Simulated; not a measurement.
# F_i (void) (−1) in a 72-atom cell of AlN (P6_3mc)

One charge state (−1) of a interstitial in AlN (P6_3mc), run in a cell of 72 host atoms with 1 F put in.

Main program and level: unnamed code; plane-wave PAW DFT, r2SCAN; relaxation and single points of a defect supercell at fixed charge in a uniform background.

### 1. The structure

The cell holds 73 atoms: 36 Al, 36 N and 1 F. Cell: a = 9.320 Å, b = 9.320 Å, c = 9.956 Å, α = 90.0°, β = 90.0°, γ = 120.0°. It derives from AlN (space group P6_3mc). Nearest the centre at fractional (0.667, 0.667, 0.345): F73 at 0.00 Å, Al65 at 2.03 Å, N67 at 2.03 Å, Al41 at 2.03 Å, N43 at 2.03 Å, N35 at 2.03 Å, Al33 at 2.03 Å, Al66 at 2.36 Å. The cell carries charge −1.

Coordinates:

```xyz
73
Lattice="9.3196 0.0000 0.0000 -4.6598 8.0710 0.0000 0.0000 0.0000 9.9565" Properties=species:S:1:pos:R:3 pbc="T T T"
Al    1.5533    0.8968    2.4852
Al    0.0000    1.7936    4.9743
N     1.5533    0.8968    4.3848
N     0.0000    1.7936    1.8957
Al    1.5533    0.8968    7.4634
Al    0.0000    1.7936    9.9525
N     1.5533    0.8968    9.3631
N     0.0000    1.7936    6.8739
Al    0.0000    3.5871    2.4852
Al   -1.5533    4.4839    4.9743
N     0.0000    3.5871    4.3848
N    -1.5533    4.4839    1.8957
Al    0.0000    3.5871    7.4634
Al   -1.5533    4.4839    9.9525
N     0.0000    3.5871    9.3631
N    -1.5533    4.4839    6.8739
Al   -1.5533    6.2774    2.4852
Al   -3.1065    7.1742    4.9743
N    -1.5533    6.2774    4.3848
N    -3.1065    7.1742    1.8957
Al   -1.5533    6.2774    7.4634
Al   -3.1065    7.1742    9.9525
N    -1.5533    6.2774    9.3631
N    -3.1065    7.1742    6.8739
Al    4.6598    0.8968    2.4852
Al    3.1065    1.7936    4.9743
N     4.6598    0.8968    4.3848
N     3.1065    1.7936    1.8957
Al    4.6598    0.8968    7.4634
Al    3.1065    1.7936    9.9525
N     4.6598    0.8968    9.3631
N     3.1065    1.7936    6.8739
Al    3.1065    3.5871    2.4852
Al    1.5533    4.4839    4.9743
N     3.1065    3.5871    4.3848
N     1.5533    4.4839    1.8957
Al    3.1065    3.5871    7.4634
Al    1.5533    4.4839    9.9525
N     3.1065    3.5871    9.3631
N     1.5533    4.4839    6.8739
Al    1.5533    6.2774    2.4852
Al    0.0000    7.1742    4.9743
N     1.5533    6.2774    4.3848
N     0.0000    7.1742    1.8957
Al    1.5533    6.2774    7.4634
Al    0.0000    7.1742    9.9525
N     1.5533    6.2774    9.3631
N     0.0000    7.1742    6.8739
Al    7.7663    0.8968    2.4852
Al    6.2130    1.7936    4.9743
N     7.7663    0.8968    4.3848
N     6.2130    1.7936    1.8957
Al    7.7663    0.8968    7.4634
Al    6.2130    1.7936    9.9525
N     7.7663    0.8968    9.3631
N     6.2130    1.7936    6.8739
Al    6.2130    3.5871    2.4852
Al    4.6598    4.4839    4.9743
N     6.2130    3.5871    4.3848
N     4.6598    4.4839    1.8957
Al    6.2130    3.5871    7.4634
Al    4.6598    4.4839    9.9525
N     6.2130    3.5871    9.3631
N     4.6598    4.4839    6.8739
Al    4.6598    6.2774    2.4852
Al    3.1065    7.1742    4.9743
N     4.6598    6.2774    4.3848
N     3.1065    7.1742    1.8957
Al    4.6598    6.2774    7.4634
Al    3.1065    7.1742    9.9525
N     4.6598    6.2774    9.3631
N     3.1065    7.1742    6.8739
F     3.1065    5.3807    3.4350
```

Known beforehand: the electronic dielectric constant, (4.49, 4.49, 4.72), and the static one, (8.15, 8.15, 9.65), computed on the host (DFPT, PBEsol, on the r2SCAN cell), and a cell off the functional's own equilibrium shifts the ionic part.

The cell's shortest repeat is 9.3 Å.

### 2. Relaxation, r2SCAN

Random displacements of about 0.05 Å break the site symmetry at the start, so that the relaxation can reach a distorted minimum if there is one. Forces are taken at one point at (¼, ¼, ¼). The cell holds 1 electron more than the neutral one, with a uniform background that keeps it neutral on the whole.

File qm1.relax/input.yaml:

```yaml
crystal:
  lattice:
    - [3.10652185, 3.0e-08, 0.0]
    - [-1.55326095, 2.69032682, 0.0]
    - [0.0, 0.0, 4.97823886]
  atoms:
    - { symbol: Al, position: [0.66666667, 0.33333333, 0.49920333] }
    - { symbol: Al, position: [0.33333333, 0.66666667, 0.99920333] }
    - { symbol: "N", position: [0.66666667, 0.33333333, 0.88079667] }
    - { symbol: "N", position: [0.33333333, 0.66666667, 0.38079667] }
  supercell: [3, 3, 2]
  defects:
    - { interstitial: { symbol: F, position: [0.666667, 0.666667, 0.345] } }
total_charge: -1
basis:
  ecutwfc: 500
  xc_grid: 2
hamiltonian:
  xc: r2scan
  pseudopotentials: { kind: paw, paw: { folder: soft_1 } }
kpoints:
  mp_grid: { grid: [1, 1, 1], shift: [0.25, 0.25, 0.25] }
scf:
  occupations: { method: fixed }
  max_iter: 60
output:
  forces: true
  charged_corrections: { epsilon: [4.49, 4.49, 4.72], static_epsilon: [8.15, 8.15, 9.65] }
relax:
  f_tol: 0.02
  max_steps: 80
  random_displacement: { amplitude: 0.05, seed: 5668 }
checkpoint:
  write: "../qm1.relax.run"
  compress: false
  write_wavefunctions: true
  write_every: 100000
```

The run is started by

```bash
dft run input.yaml --threads 4 --pin off --max-ram 7536MiB --backend cpu --events-out ev --progress --plain --runs-dir out
```

Numbers of over 12 decimals in the logs are rounded to 6 here.

What it wrote:

```text
[... repeated set-up lines and file paths are left out, and long positions are rounded to six places ...]
Engine: dft, aarch64-unknown-linux-gnu
Pseudopotentials: kind: paw
Pseudopotential: Al, paw, valence charge 3, recommended cutoff 500 eV (meta_gga), soft_1/Al.paw
Pseudopotential: N, paw, valence charge 5, recommended cutoff 500 eV (meta_gga), soft_1/N.paw
Pseudopotential: F, paw, valence charge 7, recommended cutoff 500 eV (meta_gga), soft_1/F.paw
Functional definition: r2SCAN
  parameter k0 = 0.174
  parameter k1 = 0.065
  parameter a1 = 4.9479
  exchange = r2scan_x(k0 = k0, k1 = k1, a1 = a1)
  correlation = r2scan_c
Crystal: 73 atoms, lattice volume = 748.907 Å³
Basis set: ecut = 500 eV, 18913 PW (Γ), exchange–correlation on 144×144×150 points (8 copies of the dense FFT grid, shifted against one another)
Bands: 221, of which v1, the nominal top of the filled ones, is band 148 counted from 1 (147 counted from 0)
Symmetry: 1 space group operations
k-points: 1
Non-local potential: Al, projectors of the file, l = 0: 2, l = 1: 2, l = 2: 1
Non-local potential: N, projectors of the file, l = 0: 2, l = 1: 2, l = 2: 1
Non-local potential: F, projectors of the file, l = 0: 2, l = 1: 2, l = 2: 1
PAW form: soft (Blöchl's): semilocal exchange-correlation on the pseudo side does not see the compensation charge
PAW frozen core: Al, regenerated for the run's functional (the file was generated under x = pbe(κ = 0.804, μ = 0.219515), c = pbe(β = 0.066725))
PAW frozen core: N, regenerated for the run's functional (the file was generated under x = pbe(κ = 0.804, μ = 0.219515), c = pbe(β = 0.066725))
PAW frozen core: F, regenerated for the run's functional (the file was generated under x = pbe(κ = 0.804, μ = 0.219515), c = pbe(β = 0.066725))
PAW one-centre angular grid: Al, 302 points (default); XC on 160 Gauss nodes
PAW one-centre angular grid: N, 302 points (default); XC on 160 Gauss nodes
PAW one-centre angular grid: F, 302 points (default); XC on 160 Gauss nodes
Initial density: superposition of atomic densities (chi_scale 0.1, normalization cell, long waves kept (reshape's long-wave potential 0.71 eV rms))
Initial wavefunctions: pseudopotential atomic-orbital guess
Functional: x = r2scan, c = r2scan; τ floored in thin density (d = 2e-4 eV/Å³)
SCF iter   1: F=—  HF=-34265.618013 eV  |F-HF|=—  |Δ(HF+E_count)|=         —  Δρ=1.79e-1  dr2=3.45e2  dr2_τ=2.33e1  ethr=3.10e-3  ⟨swp⟩=4.0  Hψ=722  notcnv=0  defer=68
preconditioner: auto → Resta (q_TF=auto, 2.337 Å⁻¹)  ε∞=3.4  [insulator: Δε(μ)=0.064 eV  Ē_g=15.123 eV  n_scr=162 (ndim 8)  ℏωp=23.3 eV  f_vac=0.000  ε∞_Penn≈3.4]
SCF iter   2: F=—  HF=-34231.178729 eV  |F-HF|=—  |Δ(HF+E_count)|=    3.44e1  Δρ=1.04e-1  dr2=5.31e1  dr2_τ=9.12e0  ethr=3.10e-3  ⟨swp⟩=4.0  Hψ=536  notcnv=0  defer=69
SCF iter   3: F=—  HF=-34221.078156 eV  |F-HF|=—  |Δ(HF+E_count)|=    1.01e1  Δρ=4.37e-2  dr2=1.15e1  dr2_τ=5.62e-1  ethr=3.10e-3  ⟨swp⟩=3.0  Hψ=533  notcnv=0  defer=69
SCF iter   4: F=—  HF=-34220.652413 eV  |F-HF|=—  |Δ(HF+E_count)|=   4.26e-1  Δρ=1.37e-2  dr2=8.99e-1  dr2_τ=7.30e-2  ethr=3.10e-3  ⟨swp⟩=3.0  Hψ=386  notcnv=0  defer=70
SCF iter   5: F=—  HF=-34220.607797 eV  |F-HF|=—  |Δ(HF+E_count)|=   4.46e-2  Δρ=3.41e-3  dr2=8.66e-2  dr2_τ=9.94e-3  ethr=3.04e-4  ⟨swp⟩=2.0  Hψ=380  notcnv=0  defer=70
SCF iter   6: F=—  HF=-34220.592907 eV  |F-HF|=—  |Δ(HF+E_count)|=   1.49e-2  Δρ=1.10e-3  dr2=1.08e-2  dr2_τ=1.11e-3  ethr=2.93e-5  ⟨swp⟩=3.0  Hψ=303  notcnv=0  defer=71
SCF iter   7: F=—  HF=-34220.591073 eV  |F-HF|=—  |Δ(HF+E_count)|=   1.83e-3  Δρ=5.62e-4  dr2=3.12e-3  dr2_τ=1.06e-4  ethr=3.66e-6  ⟨swp⟩=2.0  Hψ=268  notcnv=0  defer=71
SCF iter   8: F=—  HF=-34220.589693 eV  |F-HF|=—  |Δ(HF+E_count)|=   1.38e-3  Δρ=1.12e-4  dr2=8.67e-5  dr2_τ=1.11e-5  ethr=1.05e-6  ⟨swp⟩=2.0  Hψ=371  notcnv=0  defer=71
SCF iter   9: F=—  HF=-34220.589687 eV  |F-HF|=—  |Δ(HF+E_count)|=   5.59e-6  Δρ=3.63e-5  dr2=1.19e-5  dr2_τ=1.33e-6  ethr=3.38e-9  ⟨swp⟩=4.0  Hψ=632  notcnv=0
SCF iter  10: F=-34220.589685 eV  HF=-34220.589685 eV  |F-HF|=4.56e-7  |Δ(HF+E_count)|=   2.17e-6  Δρ=1.21e-5  dr2=8.88e-7  dr2_τ=1.83e-7  ethr=3.38e-9  ⟨swp⟩=4.0  Hψ=524  notcnv=0
SCF 1 converged in 10 iterations: F = -34220.589685 eV  dr2 = 8.88e-7
  greatest PAW one-centre occupation: 0.945 electrons in one spin orbital (limit 2), on the F atom at site 72 (counted from 0), in its partial waves of l = 0
relax step   1: F+E_penalty+E_count = -34220.58968485 eV  Δ(F+E_penalty+E_count) = +0.000e0 eV  max|allowed force component| = 5.199e0 eV/Å  Δτ_max = 0.0000 Å  (10 SCF iters, dr2 threshold 1.00e-5 eV, accepted)
[... the SCF cycles and remarks between the steps are left out from here to the last step ...]
relax step   2: F+E_penalty+E_count = -34223.81527263 eV  Δ(F+E_penalty+E_count) = -3.226e0 eV  max|allowed force component| = 1.668e0 eV/Å  Δτ_max = 0.1465 Å  (6 SCF iters, dr2 threshold 1.00e-4 eV, accepted)
relax step   3: F+E_penalty+E_count = -34224.77511782 eV  Δ(F+E_penalty+E_count) = -9.598e-1 eV  max|allowed force component| = 3.429e-1 eV/Å  Δτ_max = 0.2000 Å  (6 SCF iters, dr2 threshold 1.00e-4 eV, accepted)
relax step   4: F+E_penalty+E_count = -34224.79566775 eV  Δ(F+E_penalty+E_count) = -2.055e-2 eV  max|allowed force component| = 4.993e-2 eV/Å  Δτ_max = 0.0166 Å  (5 SCF iters, dr2 threshold 7.35e-6 eV, accepted)
SCF iter   1: F=—  HF=-34224.796568 eV  |F-HF|=—  |Δ(HF+E_count)|=         —  Δρ=3.17e-4  dr2=8.50e-4  dr2_τ=3.80e-3  ethr=2.88e-6  ⟨swp⟩=4.0  Hψ=430  notcnv=0  defer=71
SCF iter   2: F=—  HF=-34224.796659 eV  |F-HF|=—  |Δ(HF+E_count)|=   9.06e-5  Δρ=1.75e-4  dr2=2.52e-4  dr2_τ=5.12e-6  ethr=2.87e-7  ⟨swp⟩=2.0  Hψ=377  notcnv=0  defer=70
SCF iter   3: F=—  HF=-34224.796580 eV  |F-HF|=—  |Δ(HF+E_count)|=   7.88e-5  Δρ=4.41e-5  dr2=9.10e-6  dr2_τ=1.76e-6  ethr=8.50e-8  ⟨swp⟩=2.0  Hψ=304  notcnv=0  defer=65
SCF iter   4: F=—  HF=-34224.796070 eV  |F-HF|=—  |Δ(HF+E_count)|=   5.10e-4  Δρ=1.49e-5  dr2=9.41e-7  dr2_τ=9.39e-8  ethr=3.07e-9  ⟨swp⟩=2.0  Hψ=304  notcnv=0  defer=65
SCF iter   5: F=—  HF=-34224.796070 eV  |F-HF|=—  |Δ(HF+E_count)|=   5.03e-7  Δρ=4.03e-6  dr2=1.00e-7  dr2_τ=1.31e-8  ethr=3.38e-11  ⟨swp⟩=4.0  Hψ=632  notcnv=0
SCF iter   6: F=-34224.796071 eV  HF=-34224.796071 eV  |F-HF|=4.37e-10  |Δ(HF+E_count)|=   2.54e-8  Δρ=9.18e-7  dr2=4.49e-9  dr2_τ=5.41e-10  ethr=3.38e-11  ⟨swp⟩=3.0  Hψ=521  notcnv=0
SCF 5 converged in 6 iterations: F = -34224.796071 eV  dr2 = 4.49e-9
relax step   5: F+E_penalty+E_count = -34224.79607052 eV  Δ(F+E_penalty+E_count) = -4.028e-4 eV  max|allowed force component| = 1.537e-2 eV/Å  Δτ_max = 0.0048 Å  (6 SCF iters, accepted)
NSCF: frozen V_eff on 1 k-points
the band table was solved once a step of the walk had ended and its energy, with any forces and stress, was formed, with the checks that follow a solve (1203 applications of the Hamiltonian). They found nothing against the state; [...]
iter 1 solved again at ethr=1.54e-12 eV; its pass at ethr=3.10e-3 eV (dr2=4.55e-9 eV) is discarded
SCF iter   1: F=—  HF=-34224.796071 eV  |F-HF|=—  |Δ(HF+E_count)|=         —  Δρ=9.17e-7  dr2=4.48e-9  dr2_τ=5.39e-10  ethr=1.54e-12  ⟨swp⟩=2.0  Hψ=765  notcnv=0
SCF iter   2: F=-34224.796071 eV  HF=-34224.796071 eV  |F-HF|=6.11e-10  |Δ(HF+E_count)|=  2.98e-10  Δρ=4.14e-7  dr2=9.72e-10  dr2_τ=8.29e-11  ethr=1.51e-12  ⟨swp⟩=3.0  Hψ=376  notcnv=0
SCF 6 converged in 2 iterations: F = -34224.796071 eV  dr2 = 9.72e-10
NSCF: frozen V_eff on 1 k-points
the band table was solved once a step of the walk had ended and its energy, with any forces and stress, was formed, with the checks that follow a solve (795 applications of the Hamiltonian). They found nothing against the state; [...]
SCF converged after 2 iterations
Free energy (F): -34224.796071 eV
Harris-Foulkes:  -34224.796071 eV  (|F-HF|=6.11e-10)
Internal energy: -34224.796071 eV  (E = F + TS)
E sigma→0 (E₀):  -34224.796071 eV
Fermi energy:    6.970200 eV
--- Per-component energies (eV) ---
  E_band       = 418.036736
  E_kinetic    = 5911.451022
  E_local      = -8393.782386  (includes V_loc(G=0)·N_el)
  E_nonlocal   = 1661.685001
  E_hartree    = 3173.521473
  E_xc         = -3558.269012
  E_vxc        = -4376.839330  (∫ρ·V_xc dr)
  E_paw        = -21990.505997  (= ΣΔE_a)
  E_vpaw       = -966.591816  (= ΣTr[D̂ρ^β])
  E_aug_tail   = 0.000752  (compensation charges beyond the density's cutoff)
  E_vtau       = 235.070696  (kinetic-family band-sum trace: ∫τ·v_τ [+ j·A + Jᵃ·Aᵃ] dr)
  E_ewald      = -11025.637307
  E_core_change = -3.259616  (= ΣΔE_core)
  E_smearing   = -0.000000  (= −TS)
  E_closure    = 0.000000  (closes the sum)
  E_deformation_potential = -17.361844  (in the stress; not in F)
  Σ components = -34224.796071   (vs F -34224.796071, Δ=0.00e0)
--- Forces (eV/Å), atoms counted from 1 ---
  atom   1  Al    -0.00266771     0.01047915    -0.00496317
  atom   2  Al     0.00282209    -0.00814248    -0.00196687
  [... 30 atoms left out ...]
  atom  33  Al    -0.00027190     0.01122810    -0.00318561
  [... 1 atom left out ...]
  atom  35  N     -0.00092512     0.00349301     0.00644194
  [... 5 atoms left out ...]
  atom  41  Al    -0.00284142     0.00468035    -0.00226291
  [... 1 atom left out ...]
  atom  43  N     -0.00679224     0.01134556     0.00128226
  [... 16 atoms left out ...]
  atom  60  N      0.00348299    -0.01537085     0.00388238
  [... 4 atoms left out ...]
  atom  65  Al    -0.00429480     0.00753121    -0.00220910
  atom  66  Al     0.00671443    -0.00712466    -0.00088894
  atom  67  N     -0.01056093     0.00934594     0.00262636
  atom  68  N      0.00810194    -0.00684431    -0.00094974
  [... 4 atoms left out ...]
  atom  73  F      0.00106931    -0.00106792     0.00003976
  max |Σ_I F_I| component: 6.70e-2 eV/Å
--- Charged-cell corrections in eV (Makov–Payne, q = -1.000 e, ε = [8.150, 8.150, 9.650]) ---
  F (periodic)     = -34224.796071  (uncorrected; the corrections below are reported, never added to it)
  E_corr1          = +0.262777  (monopole, q²α_M/2ε̄L, of the cell on which ε is isotropic)
  F Makov-Payne    = -34224.533293  (F + E_corr1; no measured alignment; for a localised charge, not one spread in a band: unchecked)
  no potential alignment in this run, which stands beside a crystal: run the host's input off dft write-host-input, and read the two finished runs by dft place-levels (neither reads a slab, a wire or a sheet, whose cell leaves a vacuum)
--- Band table (eV) ---
  k-point 0: bands = ["-18.6994", "-8.6711", "-8.3817", "-8.3114", [... 213 left out ...] "18.0086", "18.0810", "18.5820", "18.6388"]
--- Relaxed structure (5 steps of the walk, 5 accepted, 0 SCFs on fresh bases) ---
  F+E_penalty+E_count = -34224.79607052 eV   max|allowed force component| = 1.537e-2 eV/Å
  atoms:
    - { symbol: Al, position: [0.222783, 0.111004, 0.250066] }
    - { symbol: Al, position: [0.111947, 0.221771, 0.498644] }
    [... 30 atoms left out ...]
    - { symbol: Al, position: [0.559357, 0.451224, 0.250590] }
    [... 1 atom left out ...]
    - { symbol: N, position: [0.551156, 0.435208, 0.448262] }
    [... 5 atoms left out ...]
    - { symbol: Al, position: [0.559456, 0.774354, 0.250472] }
    [... 1 atom left out ...]
    - { symbol: N, position: [0.551319, 0.782312, 0.448055] }
    [... 16 atoms left out ...]
    - { symbol: N, position: [0.784646, 0.549305, 0.181570] }
    [... 4 atoms left out ...]
    - { symbol: Al, position: [0.882564, 0.774389, 0.250595] }
    - { symbol: Al, position: [0.778083, 0.888455, 0.500849] }
    - { symbol: N, position: [0.898492, 0.782417, 0.448304] }
    - { symbol: N, position: [0.784777, 0.901480, 0.181364] }
    [... 4 atoms left out ...]
    - { symbol: F, position: [0.667142, 0.666662, 0.312632] }
```

Run time: 68 s. Hardware: 4 threads of Arm Neoverse V2, shared host; peak memory 1.6 GiB; 4.4 min of CPU time.

Relaxation path:

```
step  energy less that of the first step (eV)  largest force component (eV/Å)
   1                                   0.0000                          5.1991
   2                                  -3.2256                          1.6681
   3                                  -4.1854                          0.3429
   4                                  -4.2060                          0.0499
   5                                  -4.2064                          0.0154
```

The atoms that moved most (Å, from the sites as typed, ahead of the random displacement, the mean shift of all atoms taken out):

```
atom      dx      dy      dz  length
 F73   0.000   0.000  -0.318   0.318
 N68   0.002   0.102  -0.086   0.133
 N36  -0.087  -0.052  -0.086   0.133
 N60   0.089  -0.050  -0.084   0.132
 N67   0.063   0.038   0.083   0.111
 N35  -0.002  -0.074   0.082   0.111
 N43  -0.065   0.037   0.080   0.110
Al33  -0.001   0.055   0.014   0.057
```

The largest force component ends at 0.0154 eV/Å, within the tolerance of 0.02 eV/Å. The energy fell by 4.21 eV, counted from the randomly displaced start.

Neighbours of F73 at the end:

```
atom  distance (Å)
Al65         1.845
Al41         1.845
Al33         1.845
 N60         2.301
 N36         2.302
 N68         2.302
 N43         2.304
 N67         2.305
 N35         2.305
```

(Continued in part 2 of 2.)

[Logs are printed without paths, hosts, clocks, repeated set-up lines and the standing remarks that a program may print on its own settings, such as how far it seeks lower states.]

[Hosts, paths, dates, database ids (printed as entryN), source tags and the programs' standing remarks are cut or masked in the printed files.]

[A defect's name tells the site on which it was built; relaxed atoms can leave that site.]

[For some hosts the program warned that the k-mesh of the response run may be too coarse for force constants and the static dielectric constant; such warnings are not shown here.]
